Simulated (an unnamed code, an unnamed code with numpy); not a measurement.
# Carriers in ZnBr2, part 3 of 3

How do electrons and holes move in ZnBr2? Find the band edges, their curvature and the transport coefficients against doping.

unnamed code; DFT PBEsol, scalar-relativistic, plane waves, PAW; PAW set soft_1.

So far, gap on the ground-state mesh (eV): step 2 (a first look on a coarse mesh) 3.06; step 3 (relaxing the structure, k-mesh 6×6×4) 3.22; step 4 (relaxation, k-mesh 8×8×4) 3.21; step 5 (tighter thresholds) 3.20; step 9 (effective masses) 3.20.

### Step 10. Boltzmann transport at constant relaxation time

Boltzmann transport with one relaxation time: doping only moves the chemical potential, and τ drops out of the Seebeck and Hall coefficients.

This step: DFT PBEsol, scalar-relativistic, plane waves, PAW; PAW set soft_1 (unnamed code with numpy post-processing).

This step gave:

| Property | Result |
| --- | --- |
| hole density-of-states mass at 300 K | 7.28 m_e, all valleys |
| electron density-of-states mass at 300 K | 1.23 m_e, all valleys; rough where light |
| gap used | 3.200 eV |

Rigid bands, constant relaxation time; rows that the mesh does not resolve are left out. Transport, by row, the first 40 of 47 rows:

```tsv
T (K)	doping (cm^-3, + holes)	mu - E_VBM (eV)	S x (uV/K)	S y (uV/K)	S z (uV/K)	sigma/tau x (1/(Ω m s))	sigma/tau y (1/(Ω m s))	sigma/tau z (1/(Ω m s))	kappa_e/tau x (W/(m K s))	kappa_e/tau y (W/(m K s))	kappa_e/tau z (W/(m K s))	S² sigma/tau x (W/(m K² s))	S² sigma/tau y (W/(m K² s))	S² sigma/tau z (W/(m K² s))	R_H, B along z (cm³/C)	Lorenz number (1e-8 V²/K²)	conductivity mass (m_e)	minority/majority carriers	mean S with tau ~ 1/DOS (uV/K)
300	-1.00e21	3.465	-40.9	-41	-35.7	5.79e19	5.80e19	3.06e19	4.13e14	4.14e14	2.14e14	9.70e10	9.73e10	3.91e10	-0.00621	2.37	0.577	3.00e-59	-18.7
300	-3.00e20	3.322	-83.3	-83.3	-80.3	1.87e19	1.87e19	1.07e19	1.24e14	1.24e14	6.94e13	1.30e11	1.30e11	6.86e10	-0.0207	2.21	0.528	2.60e-56	-53
300	-3.00e19	3.204	-237.7	-237.7	-236.2	1.92e18	1.92e18	1.12e18	1.11e13	1.11e13	6.35e12	1.09e11	1.09e11	6.25e10	-0.205	1.92	0.511	2.50e-53	-190.7
300	-1.00e19	3.17	-328.2	-328.1	-326.7	6.41e17	6.42e17	3.74e17	3.63e12	3.64e12	2.08e12	6.90e10	6.91e10	4.00e10	-0.614	1.88	0.51	2.70e-52	-278
300	-3.00e18	3.137	-430.4	-430.3	-429	1.92e17	1.92e17	1.12e17	1.08e12	1.09e12	6.19e11	3.56e10	3.56e10	2.07e10	-2.04	1.87	0.51	3.30e-51	-378.9
300	-1.00e18	3.108	-524.7	-524.5	-523.2	6.40e16	6.42e16	3.74e16	3.59e11	3.61e11	2.06e11	1.76e10	1.76e10	1.02e10	-6.13	1.86	0.51	3.00e-50	-472.8
300	-1.00e17	3.049	-722.9	-722.7	-721.4	6.40e15	6.42e15	3.74e15	3.59e10	3.61e10	2.06e10	3.35e9	3.35e9	1.95e9	-61.3	1.86	0.51	3.00e-48	-670.8
300	1.00e17	0.2198	934.8	937.6	919.5	2.80e15	2.72e15	3.04e14	1.25e10	1.22e10	1.67e9	2.44e9	2.39e9	2.57e8	18.9	1.51	1.45	3.00e-48	907.2
300	1.00e18	0.1603	736.4	739.2	721.1	2.80e16	2.72e16	3.04e15	1.25e11	1.22e11	1.67e10	1.52e10	1.49e10	1.58e9	1.89	1.51	1.45	3.00e-50	708.8
300	3.00e18	0.1319	641.8	644.6	626.5	8.39e16	8.16e16	9.11e15	3.74e11	3.66e11	5.01e10	3.46e10	3.39e10	3.57e9	0.629	1.51	1.45	3.30e-51	614.2
300	1.00e19	0.1006	538.1	540.9	522.8	2.79e17	2.72e17	3.03e16	1.25e12	1.22e12	1.67e11	8.09e10	7.96e10	8.29e9	0.188	1.51	1.45	3.00e-52	510.7
300	3.00e19	0.0719	443.7	446.5	428.5	8.37e17	8.15e17	9.06e16	3.74e12	3.66e12	5.03e11	1.65e11	1.62e11	1.66e10	0.0624	1.51	1.46	3.30e-53	416.6
300	1.00e20	0.0396	340.8	343.6	325.8	2.77e18	2.70e18	2.97e17	1.25e13	1.22e13	1.70e12	3.22e11	3.19e11	3.16e10	0.0184	1.52	1.47	2.80e-54	314.7
300	3.00e20	0.0079	248.4	251.1	234.5	8.17e18	7.99e18	8.56e17	3.75e13	3.68e13	5.27e12	5.04e11	5.04e11	4.71e10	0.00587	1.56	1.49	2.80e-55	224.7
300	1.00e21	-0.0353	151	152.9	146.9	2.61e19	2.57e19	2.51e18	1.27e14	1.25e14	2.00e13	5.94e11	6.01e11	5.41e10	0.00163	1.67	1.56	1.60e-56	132.4
600	-1.00e21	3.455	-80.5	-80.6	-68.1	5.68e19	5.70e19	2.93e19	7.64e14	7.66e14	3.58e14	3.68e11	3.70e11	1.36e11	-0.00622	2.2	0.591	1.30e-29	-39.6
600	-3.00e20	3.302	-147.1	-147.2	-139.6	1.82e19	1.82e19	1.01e19	2.23e14	2.24e14	1.14e14	3.94e11	3.95e11	1.97e11	-0.0207	2.01	0.545	8.50e-28	-101.4
600	-1.00e20	3.215	-227.8	-227.8	-221.6	6.19e18	6.20e18	3.50e18	7.19e13	7.20e13	3.76e13	3.21e11	3.22e11	1.72e11	-0.062	1.9	0.532	1.40e-26	-177.8
600	-3.00e19	3.141	-326.1	-326.2	-320.5	1.87e18	1.87e18	1.06e18	2.12e13	2.12e13	1.12e13	1.99e11	1.99e11	1.09e11	-0.206	1.86	0.528	1.90e-25	-273.7
600	-1.00e19	3.081	-419.2	-419.2	-413.7	6.24e17	6.25e17	3.56e17	7.01e12	7.02e12	3.70e12	1.10e11	1.10e11	6.09e10	-0.618	1.84	0.527	1.90e-24	-365.9
600	-3.00e18	3.018	-522.4	-522.4	-516.9	1.87e17	1.88e17	1.07e17	2.10e12	2.10e12	1.11e12	5.11e10	5.12e10	2.86e10	-2.06	1.84	0.526	2.10e-23	-468.7
600	-1.00e18	2.96	-616.9	-616.9	-611.4	6.25e16	6.26e16	3.56e16	6.99e11	7.01e11	3.70e11	2.38e10	2.38e10	1.33e10	-6.18	1.84	0.526	1.90e-22	-563.2
600	-1.00e17	2.841	-815.2	-815.3	-809.8	6.25e15	6.26e15	3.56e15	6.99e10	7.00e10	3.69e10	4.15e9	4.16e9	2.34e9	-61.8	1.83	0.526	1.90e-20	-761.5
600	1.00e17	0.4937	1005	1006	1076	2.30e15	2.27e15	3.01e14	1.87e10	1.85e10	5.29e9	2.32e9	2.30e9	3.49e8	14.5	1.45	1.73	1.90e-20	976.2
600	1.00e18	0.3746	806.3	807.5	877.9	2.30e16	2.27e16	3.01e15	1.87e11	1.85e11	5.29e10	1.49e10	1.48e10	2.32e9	1.45	1.45	1.73	1.90e-22	777.8
600	3.00e18	0.3178	711.6	712.8	783.3	6.89e16	6.82e16	9.04e15	5.62e11	5.55e11	1.59e11	3.49e10	3.47e10	5.55e9	0.484	1.45	1.73	2.10e-23	683.2
600	1.00e19	0.2554	607.9	609.1	679.6	2.30e17	2.27e17	3.01e16	1.87e12	1.85e12	5.29e11	8.49e10	8.43e10	1.39e10	0.145	1.46	1.74	1.90e-24	579.4
600	3.00e19	0.1984	513.3	514.5	585.3	6.88e17	6.81e17	9.04e16	5.62e12	5.56e12	1.59e12	1.81e11	1.80e11	3.10e10	0.0483	1.46	1.74	2.10e-25	484.8
600	1.00e20	0.1352	409.7	410.9	482.9	2.29e18	2.26e18	3.01e17	1.88e13	1.86e13	5.28e12	3.84e11	3.82e11	7.03e10	0.0144	1.46	1.74	1.90e-26	381.3
600	3.00e20	0.0758	315.7	316.7	391.9	6.78e18	6.72e18	9.05e17	5.65e13	5.59e13	1.58e13	6.76e11	6.74e11	1.39e11	0.00467	1.48	1.76	2.00e-27	287.3
600	1.00e21	0.0044	214.1	214.9	300	2.18e19	2.16e19	3.06e18	1.91e14	1.89e14	5.20e13	9.98e11	9.99e11	2.75e11	0.00128	1.55	1.82	1.50e-28	185.4
900	-1.00e21	3.436	-115.2	-115.3	-95.1	5.52e19	5.53e19	2.72e19	1.04e15	1.04e15	4.33e14	7.33e11	7.36e11	2.46e11	-0.00625	2.03	0.614	1.50e-19	-62.4
900	-3.00e20	3.269	-194.3	-194.4	-179.9	1.76e19	1.76e19	9.37e18	3.10e14	3.11e14	1.40e14	6.64e11	6.66e11	3.03e11	-0.0208	1.9	0.569	4.30e-18	-139
900	-1.00e20	3.16	-280.5	-280.6	-267.8	5.97e18	5.98e18	3.24e18	1.02e14	1.02e14	4.69e13	4.69e11	4.71e11	2.33e11	-0.0622	1.84	0.556	5.20e-17	-223.4
900	-3.00e19	3.057	-381.1	-381.2	-369	1.80e18	1.80e18	9.86e17	3.04e13	3.04e13	1.41e13	2.62e11	2.62e11	1.34e11	-0.207	1.81	0.552	6.50e-16	-323
900	-1.00e19	2.97	-474.8	-474.9	-463	6.02e17	6.03e17	3.30e17	1.01e13	1.01e13	4.69e12	1.36e11	1.36e11	7.07e10	-0.622	1.8	0.551	6.10e-15	-416.5
900	-3.00e18	2.875	-578.3	-578.3	-566.5	1.81e17	1.81e17	9.91e16	3.03e12	3.03e12	1.41e12	6.04e10	6.05e10	3.18e10	-2.07	1.8	0.551	6.80e-14	-519.8
900	-1.00e18	2.79	-672.8	-672.9	-661.1	6.02e16	6.03e16	3.30e16	1.01e12	1.01e12	4.69e11	2.73e10	2.73e10	1.44e10	-6.22	1.8	0.55	6.10e-13	-614.3
900	-1.00e17	2.611	-871.2	-871.3	-859.4	6.02e15	6.03e15	3.31e15	1.01e11	1.01e11	4.69e10	4.57e9	4.58e9	2.44e9	-62.2	1.8	0.55	6.20e-11	-812.7
900	1.00e17	0.7877	1050	1050	1140	1.92e15	1.91e15	3.75e14	2.39e10	2.38e10	6.79e9	2.12e9	2.11e9	4.87e8	8.29	1.44	2.01	6.20e-11	1022
```

Mean of the diagonal. The Seebeck coefficient by p-type doping:

```tsv
p-type doping (cm^-3)	300 K (μV/K)	600 K (μV/K)	900 K (μV/K)
1.0e17	931	1029	1080
1.0e18	732	830	882
3.0e18	638	736	787
1.0e19	534	632	683
3.0e19	440	538	589
1.0e20	337	434	485
3.0e20	245	341	391
1.0e21	150	243	289
```

The density of states has structure finer than the step of the table below, so its rows give means over 0.2 eV, whole bins alone (the curve runs from -1.5 to 4.66 eV). Peaks (eV: height): -0.74: 6.44, -0.30: 6.08, 4.38: 3.19.

Table of density of states by energy, zero at the valence-band maximum; means over each step:

energy (eV), density of states (states/eV/cell) and a bar:
```
     -1.4       2.13 ############
     -1.2       1.74 #########
     -1.0       2.45 #############
     -0.8       4.80 ##########################
     -0.6       5.02 ###########################
     -0.4       5.53 ##############################
     -0.2       4.95 ###########################
      0.0       1.10 ######
      0.2       0.00 
      0.4       0.00 
      0.6       0.00 
      0.8       0.00 
      1.0       0.00 
      1.2       0.00 
      1.4       0.00 
      1.6       0.00 
      1.8       0.00 
      2.0       0.00 
      2.2       0.00 
      2.4       0.00 
      2.6       0.00 
      2.8       0.00 
      3.0       0.00 
      3.2       0.08 
      3.4       0.39 ##
      3.6       0.72 ####
      3.8       1.09 ######
      4.0       1.40 ########
      4.2       2.25 ############
      4.4       2.78 ###############
```

Settings: bands on 14×14×6 points, 1776 star functions (5 a point), sums on 70×70×33; no shift of the gap.

The thermal density-of-states mass of electrons, 1.2 mₑ, differs from 0.56 mₑ from the curvature and the valley count: further valleys within a few kT add their states.

### Step 11. Outcome

| Quantity | Value |
| --- | --- |
| gap | 3.200 eV, indirect |
| valence-band maximum | k = (0.12, 0.12, 0.31) |
| conduction-band minimum | Y2 |
| electron masses (mₑ) | 0.352, 0.559, 0.868 |
| hole masses (mₑ) | 0.379, 3.4, 6.33 |
| hole valleys | 2 |
| Seebeck coefficient at 300 K, n-type 1e19 cm⁻³ (x, y, z) | -328, -328, -327 µV/K |
| Seebeck coefficient at 300 K, p-type 1e19 cm⁻³ (x, y, z) | 538, 541, 523 µV/K |

**Reading.** ZnBr2 has an indirect gap of 3.20 eV at this level, from k = (0.12, 0.12, 0.31) to Y2, with conductivity masses of 0.52 mₑ (from the curvature) for electrons and 0.97 mₑ for holes. The conduction valley is anisotropic: its heaviest mass is 2.5 times its lightest. A second conduction valley lies only 0.000 eV higher, about kT at 300 K or less and within the error of the functional, so it shares the electrons and the place of the minimum is not settled. Between 1e17 and 1e18 cm⁻³ the Seebeck coefficient of holes falls by 198 µV/K, the (k/e) ln 10 = 198 µV/K a decade of a non-degenerate gas. At 300 K and 1e18 cm⁻³ the holes give a Lorenz number of 1.51e-8 V²/K², against 1.86e-8 for one parabolic band: bands that are flat along one direction or narrow against kT pull it down (1.49e-8 in two dimensions). Holes in wide-gap halides tend to trap themselves and hop, and such crystals are hard to dope, so the p-type rows are formal. Semilocal functionals usually give gaps that are too small, and light masses that are too light along with them. Spin–orbit coupling is left out, which can shift and split bands of the heavier elements. The PAW files were made for PBE, whichever functional acts on the valence electrons.

Wall times in the study that this comes from, which may hold more runs than are used here (unnamed code, PBEsol, ZnBr2, 3 atoms, cutoff 420 eV), all on 4 threads of Arm Neoverse V1, shared host:

| run | k-mesh | dense mesh | runs | wall time |
| --- | --- | --- | --- | --- |
| SCF | 6×6×4 | – | 1 | 2 s |
| cell relaxation | 6×6×4 | – | 1 | 24 s |
| cell relaxation | 8×8×4 | – | 2 | 4.6 to 11 s each |
| SCF, dense-mesh levels and bands, from a saved state | 8×8×4 | 14×14×6 | 1 | 6.4 s |
| SCF and states at listed k-points, from a saved state | 8×8×4 | – | 3 | 2.3 to 5.3 s each |

Each time is that of one step. Some steps read the files of earlier runs, which need not all be listed here.

[Launcher and loader lines and one remark on files are left out of these logs.]

[Logs are printed without paths, hosts, clocks, repeated set-up lines and the standing remarks that a program may print on its own settings, such as how far it seeks lower states.]

[Hosts, paths, dates, database ids (printed as entryN), source tags and the programs' standing remarks are cut or masked in the printed files.]
